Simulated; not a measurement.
**EuFe2P2: which magnetic order is lowest**

Does EuFe2P2 prefer parallel or opposed moments?

Main program and level: unnamed code; PBE with U = 6 eV on Eu f; plane-wave spin-polarised DFT, collinear, PAW, self-consistent single point; PAW set soft_1.

This is a report of a sequence of runs, with most program output left out.

## (1) The starting structure

It takes space group I4/mmm (No. 139, tetragonal). The conventional cell has a = 3.776 Å, b = 3.776 Å, c = 10.802 Å, α = 90.00°, β = 90.00°, γ = 90.00°. Nearest to Eu lie 10 P at 3.13 to 3.77 Å and 8 Fe at 3.30 Å and 4 Eu at 3.78 Å. Nearest to Fe lie 4 P at 2.17 Å and 4 Fe at 2.67 Å and 4 Eu at 3.30 Å. Nearest to P lie 4 Fe at 2.17 Å and 5 Eu at 3.13 to 3.77 Å and 9 P at 3.26 to 3.78 Å. Farther neighbours are not listed.

As a file:

```cif
data_structure
_symmetry_space_group_name_H-M 'P 1'
_symmetry_Int_Tables_number 1
_cell_length_a 6.0251
_cell_length_b 6.0251
_cell_length_c 6.0251
_cell_angle_alpha 143.477
_cell_angle_beta 143.477
_cell_angle_gamma 52.610
_cell_volume 77.01
loop_
_atom_site_label
_atom_site_type_symbol
_atom_site_fract_x
_atom_site_fract_y
_atom_site_fract_z
_atom_site_occupancy
Eu1 Eu 0.00000 0.00000 0.00000 1
Fe2 Fe 0.75000 0.25000 0.50000 1
Fe3 Fe 0.25000 0.75000 0.50000 1
P4 P 0.65069 0.65069 0.00000 1
P5 P 0.34931 0.34931 0.00000 1
```

## (2) Run 1 (ferro +++)

The first start has every moment pointing the same way.

input.yaml reads:

```yaml
crystal:
  lattice:
    - [-1.8879861626, 1.8879861626, 5.4011464988]
    - [1.8879861626, -1.8879861626, 5.4011464988]
    - [1.8879861626, 1.8879861626, -5.4011464988]
  atoms:
    - { symbol: Eu, position: [0.0, 0.0, 0.0], spin: 7.0 }
    - { symbol: Fe, position: [0.75, 0.25, 0.5], spin: 2.8 }
    - { symbol: Fe, position: [0.25, 0.75, 0.5], spin: 2.8 }
    - { symbol: P, position: [0.65069117, 0.65069117, 0.0] }
    - { symbol: P, position: [0.34930883, 0.34930883, 0.0] }
magnetization:
  spin_polarized: true
kpoints:
  mp_grid: { grid: [12, 12, 12] }
hamiltonian:
  xc: pbe
  hubbard:
    sites: [{ species: Eu, l: f, u_eff: 6.0 }]
    projectors: ortho-atomic
  pseudopotentials: { kind: paw, paw: { folder: soft_1 } }
scf:
  occupations: { method: fermi_dirac, width: 0.05 }
  lower_state_search: "off"
checkpoint:
  write: ground.run
  compress: false
  write_wavefunctions: false
  write_every: 100000
```

Launch:

```console
dft run input.yaml --threads 4 --pin off --max-ram 8192MiB --backend cpu --events-out ev --progress --plain --runs-dir out
```

Run time: 38 s. Hardware: 4 threads of Arm Neoverse V1, shared host; peak memory 1.1 GiB.

Site moment by atom:

```tsv
atom	site moment (μB)
Eu1	6.88
Fe2	-0.05
Fe3	-0.05
P4	-0.02
P5	-0.02
```

The run ends ferromagnetic, with moments up to 6.88 μB; some typed moments fell under 0.15 μB.

## (3) Start 2: antiferro q=(0,1/2,0) +−+−−+

Wavevectors q are in fractions of the reciprocal vectors of the first cell as typed.

Opposed moments come next; the k mesh has the same density, so that energies compare.

This order needs a doubled cell of 10 atoms.

input.yaml, the sections that differ from step 2:

```yaml
crystal:
  lattice:
    - [-1.8879861626, 1.8879861626, 5.4011464988]
    - [3.7759723252, -3.7759723252, 10.8022929976]
    - [1.8879861626, 1.8879861626, -5.4011464988]
  atoms:
    - { symbol: Eu, position: [0.0, 0.0, 0.0], spin: 7.0 }
    - { symbol: Eu, position: [0.0, 0.5, 0.0], spin: -7.0 }
    - { symbol: Fe, position: [0.75, 0.125, 0.5], spin: 2.8 }
    - { symbol: Fe, position: [0.75, 0.625, 0.5], spin: -2.8 }
    - { symbol: Fe, position: [0.25, 0.375, 0.5], spin: -2.8 }
    - { symbol: Fe, position: [0.25, 0.875, 0.5], spin: 2.8 }
    - { symbol: P, position: [0.65069117, 0.325345585, 0.0] }
    - { symbol: P, position: [0.65069117, 0.825345585, 0.0] }
    - { symbol: P, position: [0.34930883, 0.174654415, 0.0] }
    - { symbol: P, position: [0.34930883, 0.674654415, 0.0] }
kpoints:
  mp_grid: { grid: [12, 6, 12] }
# magnetization, hamiltonian, scf, checkpoint: as in step 2
```

Elapsed: 2.2 min, on 4 threads; peak memory 4.3 GiB; 8.9 min of CPU time.

Site moment by atom:

```tsv
atom	site moment (μB)
Eu1	6.87
Eu2	-6.87
Fe3	-0.02
Fe4	0.02
Fe5	0.02
Fe6	-0.02
P7	0.00
P8	0.00
P9	0.00
P10	0.00
```

The run ends antiferromagnetic, with moments up to 6.87 μB; some typed moments fell under 0.15 μB, 1.90 meV an atom above the first run in free energy.

## (4) Start 3: antiferro q=(0,1/2,0) +−−++−

The density is converged from the given moments; the state reached depends on that start.

This order needs a doubled cell of 10 atoms.

input.yaml, the sections that differ from step 3:

```yaml
crystal:
  lattice:
    - [-1.8879861626, 1.8879861626, 5.4011464988]
    - [3.7759723252, -3.7759723252, 10.8022929976]
    - [1.8879861626, 1.8879861626, -5.4011464988]
  atoms:
    - { symbol: Eu, position: [0.0, 0.0, 0.0], spin: 7.0 }
    - { symbol: Eu, position: [0.0, 0.5, 0.0], spin: -7.0 }
    - { symbol: Fe, position: [0.75, 0.125, 0.5], spin: -2.8 }
    - { symbol: Fe, position: [0.75, 0.625, 0.5], spin: 2.8 }
    - { symbol: Fe, position: [0.25, 0.375, 0.5], spin: 2.8 }
    - { symbol: Fe, position: [0.25, 0.875, 0.5], spin: -2.8 }
    - { symbol: P, position: [0.65069117, 0.325345585, 0.0] }
    - { symbol: P, position: [0.65069117, 0.825345585, 0.0] }
    - { symbol: P, position: [0.34930883, 0.174654415, 0.0] }
    - { symbol: P, position: [0.34930883, 0.674654415, 0.0] }
# magnetization, kpoints, hamiltonian, scf, checkpoint: as in step 3
```

Elapsed: 2.2 min, on 4 threads; peak memory 4.3 GiB; 8.9 min of CPU time.

Site moment by atom:

```tsv
atom	site moment (μB)
Eu1	6.87
Eu2	-6.87
Fe3	-0.02
Fe4	0.02
Fe5	0.02
Fe6	-0.02
P7	0.00
P8	0.00
P9	0.00
P10	0.00
```

The run ends antiferromagnetic, with moments up to 6.87 μB; some typed moments fell under 0.15 μB, 1.90 meV an atom above the first run in free energy.

## (5) Order 4, typed as antiferro q=(0,0,1/2) +−+−+−

The cell is doubled to 10 atoms to hold this order.

This run holds the same structure in another cell (b 12.050 → 6.025 Å, c 6.025 → 12.050 Å).

input.yaml, the sections that differ from step 4:

```yaml
crystal:
  lattice:
    - [-1.8879861626, 1.8879861626, 5.4011464988]
    - [1.8879861626, -1.8879861626, 5.4011464988]
    - [3.7759723252, 3.7759723252, -10.8022929976]
  atoms:
    - { symbol: Eu, position: [0.0, 0.0, 0.0], spin: 7.0 }
    - { symbol: Eu, position: [0.0, 0.0, 0.5], spin: -7.0 }
    - { symbol: Fe, position: [0.75, 0.25, 0.25], spin: 2.8 }
    - { symbol: Fe, position: [0.75, 0.25, 0.75], spin: -2.8 }
    - { symbol: Fe, position: [0.25, 0.75, 0.25], spin: 2.8 }
    - { symbol: Fe, position: [0.25, 0.75, 0.75], spin: -2.8 }
    - { symbol: P, position: [0.65069117, 0.65069117, 0.0] }
    - { symbol: P, position: [0.65069117, 0.65069117, 0.5] }
    - { symbol: P, position: [0.34930883, 0.34930883, 0.0] }
    - { symbol: P, position: [0.34930883, 0.34930883, 0.5] }
kpoints:
  mp_grid: { grid: [12, 12, 6] }
# magnetization, hamiltonian, scf, checkpoint: as in step 4
```

Wall time 2.6 min (4 threads); peak memory 2.9 GiB; 10 min of CPU time.

The run ends antiferromagnetic, with moments up to 6.86 μB; some typed moments fell under 0.15 μB, 2.18 meV an atom above the first run in free energy.

## (6) Run 5 (antiferro q=(0,1/2,0) +−+−+−)

The cell is doubled to 10 atoms to hold this order.

input.yaml, the sections that differ from step 5:

```yaml
crystal:
  lattice:
    - [-1.8879861626, 1.8879861626, 5.4011464988]
    - [3.7759723252, -3.7759723252, 10.8022929976]
    - [1.8879861626, 1.8879861626, -5.4011464988]
  atoms:
    - { symbol: Eu, position: [0.0, 0.0, 0.0], spin: 7.0 }
    - { symbol: Eu, position: [0.0, 0.5, 0.0], spin: -7.0 }
    - { symbol: Fe, position: [0.75, 0.125, 0.5], spin: 2.8 }
    - { symbol: Fe, position: [0.75, 0.625, 0.5], spin: -2.8 }
    - { symbol: Fe, position: [0.25, 0.375, 0.5], spin: 2.8 }
    - { symbol: Fe, position: [0.25, 0.875, 0.5], spin: -2.8 }
    - { symbol: P, position: [0.65069117, 0.325345585, 0.0] }
    - { symbol: P, position: [0.65069117, 0.825345585, 0.0] }
    - { symbol: P, position: [0.34930883, 0.174654415, 0.0] }
    - { symbol: P, position: [0.34930883, 0.674654415, 0.0] }
kpoints:
  mp_grid: { grid: [12, 6, 12] }
# magnetization, hamiltonian, scf, checkpoint: as in step 5
```

It took 3.6 min on 4 threads; peak memory 4.2 GiB.

The run ends antiferromagnetic, with moments up to 6.87 μB; some typed moments fell under 0.15 μB, 1.90 meV an atom above the first run in free energy.

## (7) Start 6: antiferro q=(0,0,1/2) +−+−−+

The cell is doubled to 10 atoms to hold this order.

input.yaml, the sections that differ from step 6:

```yaml
crystal:
  lattice:
    - [-1.8879861626, 1.8879861626, 5.4011464988]
    - [1.8879861626, -1.8879861626, 5.4011464988]
    - [3.7759723252, 3.7759723252, -10.8022929976]
  atoms:
    - { symbol: Eu, position: [0.0, 0.0, 0.0], spin: 7.0 }
    - { symbol: Eu, position: [0.0, 0.0, 0.5], spin: -7.0 }
    - { symbol: Fe, position: [0.75, 0.25, 0.25], spin: 2.8 }
    - { symbol: Fe, position: [0.75, 0.25, 0.75], spin: -2.8 }
    - { symbol: Fe, position: [0.25, 0.75, 0.25], spin: -2.8 }
    - { symbol: Fe, position: [0.25, 0.75, 0.75], spin: 2.8 }
    - { symbol: P, position: [0.65069117, 0.65069117, 0.0] }
    - { symbol: P, position: [0.65069117, 0.65069117, 0.5] }
    - { symbol: P, position: [0.34930883, 0.34930883, 0.0] }
    - { symbol: P, position: [0.34930883, 0.34930883, 0.5] }
kpoints:
  mp_grid: { grid: [12, 12, 6] }
# magnetization, hamiltonian, scf, checkpoint: as in step 6
```

It took 2.5 min on 4 threads; peak memory 4.6 GiB.

The run ends antiferromagnetic, with moments up to 6.86 μB; some typed moments fell under 0.15 μB, 2.18 meV an atom above the first run in free energy.

## (8) Energies of the orders

Lowest of the starts tried; no proof of the ground state; magnetic atoms are those with over 0.25 μB in the lowest state with moments; «order kept» is no where a typed moment turned over or fell under 0.15 μB. Ranking, by row:

```tsv
typed order	final state	order kept	energy over the lowest (meV an atom)	energy (meV a magnetic atom)	largest moment (μB)	net moment (μB a cell)	atoms
ferro +++	ferromagnetic	no	0	0	6.878	6.941	5
antiferro q=(0,1/2,0) +-+--+	antiferromagnetic	no	1.903	9.517	6.867	0	10
antiferro q=(0,1/2,0) +--++-	antiferromagnetic	no	1.903	9.517	6.867	0	10
antiferro q=(0,1/2,0) +-+-+-	antiferromagnetic	no	1.903	9.517	6.867	0	10
antiferro q=(0,0,1/2) +-+-+-	antiferromagnetic	no	2.181	10.9	6.861	0	10
antiferro q=(0,0,1/2) +-+--+	antiferromagnetic	no	2.181	10.9	6.861	0	10
```

## (9) Outcome

```yaml
lowest_state_found: ferromagnetic (typed ferro +++)
largest_site_moment_in_that_state: 6.88 μB
net_moment_a_cell_in_that_state: 6.94 μB
next_state: antiferromagnetic, 9.52 meV a magnetic atom higher
```

In words: Of the runs that finished, the ferromagnetic state from the start «ferro +++» lies lowest, with moments up to 6.88 μB, 9.5 meV a magnetic atom below the next, an antiferromagnetic state.

To bear in mind: Only free energies at a smearing of 0.05 eV are compared; with states at the Fermi level the differences shift at zero width. Only 3 distinct end states were reached, which is no proof of the ground state: further patterns and wavevectors are not in the ranking. The cell is a computed entry of a database, at its computed volume; whether it is the phase that this substance takes at low temperature was not checked, so the results belong to this structure alone. The program's own search for lower states was off in the run that this rests on. The 4f shell is half filled, so it carries no orbital moment to first order.

[Logs and program files are shortened in this print: banners, set-up blocks, solver, clock and traceback lines can be left out without a mark of their own.]

[Logs are printed without paths, hosts, clocks, repeated set-up lines and the standing remarks that a program may print on its own settings, such as how far it seeks lower states.]

[Hosts, paths, dates, database ids (printed as entryN), source tags and the programs' standing remarks are cut or masked in the printed files.]

[Where a cell is said to come from a database of computed structures, the database is the Materials Project.]
